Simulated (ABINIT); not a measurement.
PNO (Cc), treated twice.

```
P N O
1.0
     3.27800   -3.28611    0.00000
     3.27800    3.28611    0.00000
    -3.02855    0.00000    3.48887
P N O
2 2 2
Direct
  0.73041 0.01031 0.00017
  0.01031 0.73041 0.50017
  0.74286 0.38254 0.24963
  0.38254 0.74286 0.74963
  0.88309 0.00078 0.75020
  0.00078 0.88309 0.25020
```

The cell and positions are those that the Materials Project relaxed with its own functionals (PBE, PBE+U or r2SCAN), kept fixed.

The first (ABINIT, G0W0 on LDA, norm-conserving files, 2×2×4 mesh, 65 bands, screening to 106.1 eV, Godby-Needs plasmon pole) moved the gap on the mesh from 5.02 eV to 7.19 eV.

Q: What gap does the second give (ABINIT, evGW0 on LDA, norm-conserving files, 2×2×4 mesh, 65 bands, screening to 106.1 eV, Godby-Needs plasmon pole, carried to self-consistency)?

7.47 eV, that is +0.28 eV from the first. Updating the levels in G widens the gap a little.

The 2×2×4 mesh is coarse for this cell, which bears on the long-range parts of exchange and screening.

Measured cost of this study's runs, whether or not they are used above (ABINIT, LDA, PNO, 6 atoms, cutoff 36 Ha), all on 4 MPI ranks of Arm Neoverse V1, shared host:

| run | k-mesh | bands | screening cutoff | frequencies | runs | wall time |
| --- | --- | --- | --- | --- | --- | --- |
| SCF | 6×6×6 | – | – | – | 1 | 91 s |
| states at fixed density | 2×2×4 | 71 | – | – | 1 | 29 s |
| screening | 2×2×4 | 65 | 3.9 Ha | plasmon pole | 1 | 16 s |
| G0W0 self-energy | 2×2×4 | 65 | 3.9 Ha | plasmon pole | 1 | 5.3 s |
| evGW0 self-energy, one cycle | 2×2×4 | 65 | 3.9 Ha | plasmon pole | 3 | 81 to 82 s each |

Each time is that of one step. Some steps read the files of earlier runs, which need not all be listed here.

[Paths, hosts, dates, memory and timing lines, banners, echoed tables and standing remarks are left out of the program output.]

[Logs are printed without paths, hosts, clocks, repeated set-up lines and the standing remarks that a program may print on its own settings, such as how far it seeks lower states.]

[Runs of the session that timed out or met a known fault of the program may be left out.]

[Hosts, paths, dates, database ids (printed as entryN), source tags and the programs' standing remarks are cut or masked in the printed files.]

[G0W0 gaps are taken among the corrected bands and points alone; a level outside them can change the order at an edge.]

[Where the unnamed code stands beside ABINIT at settings called matched, ABINIT's density can come from a denser mesh and the files from another edition; pairs whose starting gaps differed by over 0.03 eV were left out, so agreement reads better than it is.]
